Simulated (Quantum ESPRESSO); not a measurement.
# Monolayer T-PtSe2: surface electronic structure, part 8 of 12

Wanted: the bands by layer, the work function or ionisation potential, and valence spectra of monolayer T-PtSe2.

From the literature, measured:
- Band energy, conduction band minimum above the Fermi level, 1 ML: 0.24 eV (scanning tunnelling spectroscopy; MBE-grown monolayer islands on bilayer graphene; relative to Fermi level, set by substrate work function and charge transfer from graphene; average over islands). “Atomic-layer controlled THz Spintronic emission from Epitaxially grown Two dimensional PtSe2/ferromagnet heterostructures”, 2023, arxiv:2305.06895.
- Core-level shift, Se 3d shift between 1H and 1T PtSe2 (magnitude; sign not stated in text): 0.4 eV (in-situ synchrotron XPS; 1T monolayer on Pt(111) annealed at 400 C to the 1H/1T pattern; Mixed 1H/1T film with Se loss on Pt(111); new peaks assigned to 1H by analogy with MoTe2; sign of shift not stated.). “Intrinsically patterned two-dimensional materials for selective adsorption of molecules and nanoclusters”, 2020, arxiv:2004.02433.
- Band energy, valence band maximum of the first layer, energy below the Fermi level: 1.47 eV (scanning tunnelling spectroscopy; MBE-grown first layer on HOPG; 77 K; Relative to the Fermi level, which depends on substrate and doping; not an intrinsic band energy). “Precise Layer-Dependent Electronic Structure of MBE-Grown PtSe2”, 2021, arxiv:2105.03334.

Quantum ESPRESSO 7.5; DFT, PBE, plane waves, ultrasoft GBRV pseudopotentials, scalar-relativistic (the session's first sound run).

So far, gap on the k-mesh (eV): step 5 (relaxation) 1.66; step 6 (self-consistent run) 1.40; step 9 (with spin–orbit coupling: self-consistent run) 1.22.

**10. With spin–orbit coupling: planar potential**

Level of this step: DFT, PBE, plane waves, norm-conserving PseudoDojo pseudopotentials, with spin-orbit coupling (Quantum ESPRESSO).

pp.x writes the bare plus Hartree potential and average.x takes its planar mean, whose flat part in the vacuum is the vacuum level.

File pp.in:

```
&inputpp
  prefix = 'pes'
  outdir = './tmp'
  filplot = 'v.dat'
  plot_num = 11
/
```

File average.in:

```
1
v.dat
1.0
400
3
3.779
```

Run with:

```bash
$ OMP_NUM_THREADS=1 pp.x -in pp.in > pp.out
$ OMP_NUM_THREADS=1 average.x < average.in > average.out
```

Log:

```text
[banner, memory and clock lines left out]
Program POST-PROC v.7.5 starts

          URL

     ./tmp/pes.save/

     IMPORTANT: XC functional enforced from input :
     Exchange-correlation= PBE
                           (   1   4   3   4   0   0   0)
     Any further DFT definition will be discarded
     Please, verify this is what you really want

     G-vector sticks info

     Calling punch_plot, plot_num =  11
     Writing data to file  v.dat
     Message from routine chdens:
     namelist plot not found or invalid, exiting
```

It took 1.7 s on 1 MPI rank of Arm Neoverse V2, shared host.

Numbers from this step:

```yaml
ionisation_potential_upper_face: 5.511 eV
upper_vacuum_level_less_the_lowest_empty_level_kohn_sham_affinity: 4.311 eV
ionisation_potential_lower_face: 5.511 eV
```

From the valence-band maximum. Planar mean, electrostatic potential against z:

```
z (Å)  planar mean, electrostatic potential (eV)
  0.0                                       5.51
  0.5                                       5.51
  1.0                                       5.51
  1.5                                       5.51
  2.0                                       5.51
  2.5                                       5.51
  3.0                                       5.51
  3.5                                       5.51
  4.0                                       5.51
  4.5                                       5.50
  5.0                                       5.47
  5.5                                       5.36
  6.0                                       4.89
  6.5                                       2.88
  7.0                                      -4.05
  7.5                                      -9.83
  8.0                                      -7.45
  8.5                                      -17.1
  9.0                                      -17.9
  9.5                                      -7.48
 10.0                                      -9.82
 10.5                                      -4.59
 11.0                                       2.63
 11.5                                       4.83
 12.0                                       5.35
 12.5                                       5.47
 13.0                                       5.50
 13.5                                       5.51
 14.0                                       5.51
 14.5                                       5.51
 15.0                                       5.51
 15.5                                       5.51
 16.0                                       5.51
 16.5                                       5.51
 17.0                                       5.51
```

**11. With spin–orbit coupling**

The bands are solved at chosen points on the fixed potential.

File bands.in:

```
&control
  calculation = 'bands'
  prefix = 'pes'
  outdir = './tmp'
  pseudo_dir = './pp'
  verbosity = 'high'
/
&system
  ibrav = 0
  nat = 3
  ntyp = 2
  ecutwfc = 86.0
  ecutrho = 344.0
  occupations = 'smearing'
  nbnd = 66
  smearing = 'fd'
  degauss = 0.00147
  noncolin = .true.
  lspinorb = .true.
/
&electrons
  conv_thr = 3e-09
  mixing_beta = 0.3
  electron_maxstep = 120
  mixing_mode = 'local-TF'
  diago_full_acc = .true.
/
ATOMIC_SPECIES
Se 78.9710 Se.upf
Pt 195.0840 Pt.upf
CELL_PARAMETERS angstrom
 3.723999940 0.000000000 0.000000000
 -1.861999970 3.225077040 0.000000000
 0.000000000 0.000000000 17.531001550
ATOMIC_POSITIONS crystal
Se 0.333333330 0.666666670 0.574849780
Pt 0.000000000 0.000000000 0.500000000
Se 0.666666670 0.333333330 0.425150220
K_POINTS crystal
61
 0.33333333 0.33333333 0.00000000 1
 0.31666667 0.31666667 0.00000000 1
 0.30000000 0.30000000 0.00000000 1
 0.28333333 0.28333333 0.00000000 1
 0.26666667 0.26666667 0.00000000 1
 0.25000000 0.25000000 0.00000000 1
 ! [... 53 more points ...]
 0.34166667 0.31666667 0.00000000 1
 0.33333333 0.33333333 0.00000000 1
```

Run with:

```bash
$ OMP_NUM_THREADS=1 mpirun -n 8 pw.x -nk 8 -in bands.in > bands.out
```

Log:

```text
[banner, memory and clock lines left out]
Program PWSCF v.7.5 starts

          URL

     Atomic positions and unit cell read from directory:
     ./tmp/pes.save/

     Message from routine setup:
     using ibrav=0 with symmetry is DISCOURAGED, use correct ibrav instead

     G-vector sticks info

     bravais-lattice index     =            0
     lattice parameter (alat)  =       7.0373  a.u.
     unit-cell volume          =    1420.8659 (a.u.)^3
     number of atoms/cell      =            3
     number of atomic types    =            2
     number of electrons       =        50.00
     number of Kohn-Sham states=           66
     kinetic-energy cutoff     =      86.0000  Ry
     charge density cutoff     =     344.0000  Ry
     Exchange-correlation= PBE
                           (   1   4   3   4   0   0   0)
     Non magnetic calculation with spin-orbit

     celldm(1)=   7.037340  celldm(2)=   0.000000  celldm(3)=   0.000000
     celldm(4)=   0.000000  celldm(5)=   0.000000  celldm(6)=   0.000000

     crystal axes: (cart. coord. in units of alat)
               a(1) = (   1.000000   0.000000   0.000000 )
               a(2) = (  -0.500000   0.866025   0.000000 )
               a(3) = (   0.000000   0.000000   4.707573 )

     reciprocal axes: (cart. coord. in units 2 pi/alat)
               b(1) = (  1.000000  0.577351 -0.000000 )
               b(2) = (  0.000000  1.154701  0.000000 )
               b(3) = (  0.000000 -0.000000  0.212424 )

     PseudoPot. # 1 for Se read from file:
     ./pp/Se.upf
     Pseudo is Norm-conserving + core correction, Zval = 16.0
     Generated using ONCVPSP code by D. R. Hamann
     Using radial grid of 1214 points, 10 beta functions with:
                l(1) =   0
                l(2) =   0
                l(3) =   1
                l(4) =   1
                l(5) =   1
                l(6) =   1
                l(7) =   2
                l(8) =   2
                l(9) =   2
               l(10) =   2

     PseudoPot. # 2 for Pt read from file:
     ./pp/Pt.upf
     Pseudo is Norm-conserving + core correction, Zval = 18.0
     Generated using ONCVPSP code by D. R. Hamann
     Using radial grid of 1374 points, 14 beta functions with:
                l(1) =   0
                l(2) =   0
                l(3) =   1
                l(4) =   1
                l(5) =   1
                l(6) =   1
                l(7) =   2
                l(8) =   2
                l(9) =   2
               l(10) =   2
               l(11) =   3
               l(12) =   3
               l(13) =   3
               l(14) =   3

     atomic species   valence    mass     pseudopotential
     Se               16.00    78.97100     Se( 1.00)
     Pt               18.00   195.08400     Pt( 1.00)

     12 Sym. Ops., with inversion, found

                                    s                        frac. trans.

      isym =  1     identity

 cryst.   s( 1) = (     1          0          0      )
                  (     0          1          0      )
                  (     0          0          1      )

 cart.    s( 1) = (  1.0000000 -0.0000000  0.0000000 )
                  (  0.0000000  1.0000000  0.0000000 )
                  (  0.0000000  0.0000000  1.0000000 )

      isym =  2     180 deg rotation - cart. axis [1,0,0]

 cryst.   s( 2) = (     1          0          0      )
                  (    -1         -1          0      )
                  (     0          0         -1      )

 cart.    s( 2) = (  1.0000000  0.0000000  0.0000000 )
                  (  0.0000000 -1.0000000  0.0000000 )
                  (  0.0000000  0.0000000 -1.0000000 )

      isym =  3     120 deg rotation - cryst. axis [0,0,1]

 cryst.   s( 3) = (     0          1          0      )
                  (    -1         -1          0      )
                  (     0          0          1      )

 cart.    s( 3) = ( -0.5000000 -0.8660258  0.0000000 )
                  (  0.8660250 -0.5000000  0.0000000 )
                  (  0.0000000  0.0000000  1.0000000 )

      isym =  4     120 deg rotation - cryst. axis [0,0,-1]

 cryst.   s( 4) = (    -1         -1          0      )
                  (     1          0          0      )
                  (     0          0          1      )

 cart.    s( 4) = ( -0.5000000  0.8660258  0.0000000 )
                  ( -0.8660250 -0.5000000  0.0000000 )
                  (  0.0000000  0.0000000  1.0000000 )

      isym =  5     180 deg rotation - cryst. axis [0,1,0]

 cryst.   s( 5) = (    -1         -1          0      )
[...]
cart.    s( 5) = ( -0.5000000 -0.8660258  0.0000000 )
[...]
isym =  6     180 deg rotation - cryst. axis [1,1,0]

 cryst.   s( 6) = (     0          1          0      )
[...]
cart.    s( 6) = ( -0.5000000  0.8660258  0.0000000 )
[...]
isym =  7     inversion

 cryst.   s( 7) = (    -1          0          0      )
[...]
cart.    s( 7) = ( -1.0000000  0.0000000  0.0000000 )
[...]
isym =  8     inv. 180 deg rotation - cart. axis [1,0,0]

 cryst.   s( 8) = (    -1          0          0      )
[...]
cart.    s( 8) = ( -1.0000000 -0.0000000  0.0000000 )
[...]
isym =  9     inv. 120 deg rotation - cryst. axis [0,0,1]

 cryst.   s( 9) = (     0         -1          0      )
[...]
cart.    s( 9) = (  0.5000000  0.8660258  0.0000000 )
[...]
isym = 10     inv. 120 deg rotation - cryst. axis [0,0,-1]

 cryst.   s(10) = (     1          1          0      )
[...]
cart.    s(10) = (  0.5000000 -0.8660258  0.0000000 )
[...]
isym = 11     inv. 180 deg rotation - cryst. axis [0,1,0]

 cryst.   s(11) = (     1          1          0      )
                  (     0         -1          0      )
                  (     0          0          1      )

 cart.    s(11) = (  0.5000000  0.8660258  0.0000000 )
                  (  0.8660250 -0.5000000  0.0000000 )
                  (  0.0000000  0.0000000  1.0000000 )

      isym = 12     inv. 180 deg rotation - cryst. axis [1,1,0]

 cryst.   s(12) = (     0         -1          0      )
                  (    -1          0          0      )
                  (     0          0          1      )

 cart.    s(12) = (  0.5000000 -0.8660258  0.0000000 )
                  ( -0.8660250 -0.5000000  0.0000000 )
                  (  0.0000000  0.0000000  1.0000000 )

   Cartesian axes

     site n.     atom                  positions (alat units)
         1        Se     tau(   1) = (  -0.0000000   0.5773500   2.7061473  )
[...]
2        Pt     tau(   2) = (  0.0000000  0.0000000  0.5000000  )
         3        Se     tau(   3) = (  0.6666667  0.3333333  0.4251502  )

     number of k points=    61  Fermi-Dirac smearing, width (Ry)=  0.0015
                       cart. coord. in units 2pi/alat
        k(    1) = (   0.3333333   0.5773505   0.0000000), wk =   0.0163934
        k(    2) = (   0.3166667   0.5484830   0.0000000), wk =   0.0163934
        k(    3) = (   0.3000000   0.5196155   0.0000000), wk =   0.0163934
        k(    4) = (   0.2833333   0.4907480   0.0000000), wk =   0.0163934
        k(    5) = (   0.2666667   0.4618804   0.0000000), wk =   0.0163934
        k(    6) = (   0.2500000   0.4330129   0.0000000), wk =   0.0163934
        k(    7) = (   0.2333333   0.4041454   0.0000000), wk =   0.0163934
        k(    8) = (   0.2166667   0.3752779   0.0000000), wk =   0.0163934
        k(    9) = (   0.2000000   0.3464103   0.0000000), wk =   0.0163934
        k(   10) = (   0.1833333   0.3175428   0.0000000), wk =   0.0163934
        k(   11) = (   0.1666667   0.2886753   0.0000000), wk =   0.0163934
        k(   12) = (   0.1500000   0.2598077   0.0000000), wk =   0.0163934
        k(   13) = (   0.1333333   0.2309402   0.0000000), wk =   0.0163934
        k(   14) = (   0.1166667   0.2020727   0.0000000), wk =   0.0163934
        k(   15) = (   0.1000000   0.1732052   0.0000000), wk =   0.0163934
        k(   16) = (   0.0833333   0.1443376   0.0000000), wk =   0.0163934
[...]
cryst. coord.
[...]
k(   54) = (   0.3916667   0.2166667   0.0000000), wk =   0.0163934
        k(   55) = (   0.3833333   0.2333333   0.0000000), wk =   0.0163934
        k(   56) = (   0.3750000   0.2500000   0.0000000), wk =   0.0163934
        k(   57) = (   0.3666667   0.2666667   0.0000000), wk =   0.0163934
        k(   58) = (   0.3583333   0.2833333   0.0000000), wk =   0.0163934
        k(   59) = (   0.3500000   0.3000000   0.0000000), wk =   0.0163934
        k(   60) = (   0.3416667   0.3166667   0.0000000), wk =   0.0163934
        k(   61) = (   0.3333333   0.3333333   0.0000000), wk =   0.0163934

     Dense  grid:   153009 G-vectors     FFT dimensions: (  45,  45, 200)

     Dynamical RAM for                 wfc:      38.54 MB

     Dynamical RAM for     wfc (w. buffer):      38.54 MB

     Dynamical RAM for           str. fact:       4.67 MB

     Dynamical RAM for           local pot:       0.00 MB

     Dynamical RAM for          nlocal pot:      37.96 MB

     Dynamical RAM for                qrad:      20.84 MB

     Dynamical RAM for          rho,v,vnew:      65.10 MB

     Dynamical RAM for           G-vectors:       9.92 MB

     Dynamical RAM for          h,s,v(r/c):       0.80 MB

     Dynamical RAM for          <psi|beta>:       0.26 MB

     Dynamical RAM for                 psi:      77.09 MB

     Dynamical RAM for                hpsi:      77.09 MB

     Dynamical RAM for      wfcinit/wfcrot:      57.91 MB

     The potential is recalculated from file :
     ./tmp/pes.save/charge-density

     Starting wfcs are   56 randomized atomic wfcs +   10 random wfcs

     Band Structure Calculation
     Davidson diagonalization with overlap

     Computing kpt #:     1  of     8 on this pool

     Computing kpt #:     2  of     8 on this pool

     Computing kpt #:     3  of     8 on this pool

     Computing kpt #:     4  of     8 on this pool

     Computing kpt #:     5  of     8 on this pool

     Computing kpt #:     6  of     8 on this pool

     Computing kpt #:     7  of     8 on this pool

     Computing kpt #:     8  of     8 on this pool

     ethr =  6.00E-12,  avg # of iterations = 63.2

     End of band structure calculation

          k = 0.3333 0.5774 0.0000 ( 19026 PWs)   bands (ev):

   -98.7353 -98.7353 -64.0129 -64.0129 -49.0830 -49.0830 -49.0367 -49.0367
   -48.3016 -48.3016 -48.2969 -48.2969 -48.2512 -48.2512 -48.2480 -48.2480
   -47.4168 -47.4168 -47.4162 -47.4162 -47.3753 -47.3753 -47.3740 -47.3740
   -47.3540 -47.3540 -47.3530 -47.3530 -12.7867 -12.7867 -12.7299 -12.7299
    -5.6844  -5.6844  -5.4469  -5.4469  -5.2645  -5.2645  -4.1680  -4.1680
    -3.6785  -3.6785  -2.9332  -2.9332  -2.6673  -2.6673  -1.3988  -1.3988
    -1.2272  -1.2272   1.4269   1.4269   1.4357   1.4357   5.6946   5.6946
     7.6222   7.6222   7.8514   7.8514   8.4108   8.4108   8.5894   8.5894
     9.0944   9.0944

          k = 0.3167 0.5485 0.0000 ( 19062 PWs)   bands (ev):

   -98.7353 -98.7353 -64.0129 -64.0129 -49.0830 -49.0830 -49.0366 -49.0366
   -48.3016 -48.3016 -48.2969 -48.2969 -48.2512 -48.2512 -48.2479 -48.2479
   -47.4168 -47.4168 -47.4161 -47.4161 -47.3753 -47.3753 -47.3740 -47.3740
   -47.3540 -47.3540 -47.3530 -47.3530 -12.7914 -12.7914 -12.7331 -12.7331
    -5.7374  -5.7374  -5.4183  -5.4183  -5.2185  -5.2185  -4.1724  -4.1724
    -3.6941  -3.6941  -2.9204  -2.9204  -2.6551  -2.6551  -1.4389  -1.4389
    -1.1898  -1.1898   1.3473   1.3473   1.5307   1.5307   5.6863   5.6863
     7.4766   7.4766   7.9102   7.9102   8.4916   8.4916   8.5542   8.5542
     8.9556   8.9556

          k = 0.3000 0.5196 0.0000 ( 19074 PWs)   bands (ev):

[...]
8.8404   8.8404

          k = 0.2833 0.4907 0.0000 ( 19088 PWs)   bands (ev):

[...]
8.7863   8.7863

          k = 0.2667 0.4619 0.0000 ( 19100 PWs)   bands (ev):

[...]
8.7354   8.7354

          k = 0.2500 0.4330 0.0000 ( 19112 PWs)   bands (ev):

[...]
8.6780   8.6780

          k = 0.2333 0.4041 0.0000 ( 19130 PWs)   bands (ev):

[...]
8.5724   8.5724

          k = 0.2167 0.3753 0.0000 ( 19150 PWs)   bands (ev):

[...]
8.5260   8.5260

          k = 0.2000 0.3464 0.0000 ( 19132 PWs)   bands (ev):

[...]
8.5163   8.5163

          k = 0.1833 0.3175 0.0000 ( 19137 PWs)   bands (ev):

[...]
8.3975   8.3975

          k = 0.1667 0.2887 0.0000 ( 19143 PWs)   bands (ev):

[...]
8.1386   8.1386

          k = 0.1500 0.2598 0.0000 ( 19161 PWs)   bands (ev):

[...]
7.9134   7.9134

          k = 0.1333 0.2309 0.0000 ( 19175 PWs)   bands (ev):

[...]
7.7553   7.7553

          k = 0.1167 0.2021 0.0000 ( 19163 PWs)   bands (ev):

[...]
7.6528   7.6528

          k = 0.1000 0.1732 0.0000 ( 19145 PWs)   bands (ev):

[...]
7.5791   7.5791

          k = 0.0833 0.1443 0.0000 ( 19135 PWs)   bands (ev):

[...]
7.5149   7.5149

[...]
8.6111   8.6111

          k = 0.4250 0.4186 0.0000 ( 19112 PWs)   bands (ev):

[...]
8.6826   8.6826

          k = 0.4167 0.4330 0.0000 ( 19106 PWs)   bands (ev):

[...]
8.7668   8.7668

          k = 0.4083 0.4474 0.0000 ( 19098 PWs)   bands (ev):

[...]
8.8654   8.8654

          k = 0.4000 0.4619 0.0000 ( 19090 PWs)   bands (ev):

[...]
8.9785   8.9785

          k = 0.3917 0.4763 0.0000 ( 19090 PWs)   bands (ev):

[...]
9.0990   9.0990

          k = 0.3833 0.4907 0.0000 ( 19072 PWs)   bands (ev):

[...]
9.1791   9.1791

          k = 0.3750 0.5052 0.0000 ( 19050 PWs)   bands (ev):

[...]
-3.7530  -3.7530  -2.8907  -2.8907  -2.6327  -2.6327  -1.4873  -1.4873
    -1.1767  -1.1767   1.3289   1.3289   1.6694   1.6694   5.5646   5.5646
     7.3934   7.3934   7.5846   7.5846   8.4021   8.4021   8.6219   8.6219
     9.0775   9.0775

          k = 0.3667 0.5196 0.0000 ( 19056 PWs)   bands (ev):

   -98.7353 -98.7353 -64.0129 -64.0129 -49.0829 -49.0829 -49.0366 -49.0366
   -48.3015 -48.3015 -48.2969 -48.2969 -48.2513 -48.2513 -48.2479 -48.2479
   -47.4169 -47.4169 -47.4161 -47.4161 -47.3753 -47.3753 -47.3740 -47.3740
   -47.3540 -47.3540 -47.3530 -47.3530 -12.7995 -12.7995 -12.7427 -12.7427
    -5.8752  -5.8752  -5.3989  -5.3989  -5.0350  -5.0350  -4.1724  -4.1724
[... further rows ...]
```

Run time: 6.2 min. Hardware: 8 MPI ranks; 50 min of CPU time.

Numbers from this step:

```
gap on the path              : 1.200 eV
least direct gap on the path : 1.411 eV
valence top on path          : 0 eV
```

The electronic bands at the labelled points (eV, zero at the valence-band maximum; v1 is the highest filled band, c1 the lowest empty one):

```
  point     v4     v3     v2     v1    c1    c2    c3    c4
      K  -1.21  -1.21  -1.04  -1.04  1.62  1.62  1.62  1.62
halfway  -0.86  -0.86  -0.18  -0.18  1.57  1.57  1.68  1.68
      Γ  -0.36  -0.36   0.00   0.00  2.75  2.75  2.80  2.80
halfway  -0.57  -0.57  -0.27  -0.27  1.22  1.22  2.37  2.37
      M  -1.85  -1.85  -1.53  -1.53  2.23  2.23  2.53  2.53
halfway  -1.41  -1.41  -1.08  -1.08  1.75  1.75  2.07  2.07
      K  -1.21  -1.21  -1.04  -1.04  1.62  1.62  1.62  1.62
```

The path shows an indirect gap of 1.20 eV (valence top at Γ, conduction bottom between Γ and M). The least direct gap is 1.41 eV.

(Continued in part 9 of 12.)

[Logs are printed without paths, hosts, clocks, repeated set-up lines and the standing remarks that a program may print on its own settings, such as how far it seeks lower states.]

[Hosts, paths, dates, database ids (printed as entryN), source tags and the programs' standing remarks are cut or masked in the printed files.]

[Maps of the electrostatic potential energy from the unnamed code leave out the sawtooth potential of an applied field or a dipole correction, so their vacuum need not be flat; work functions include it.]
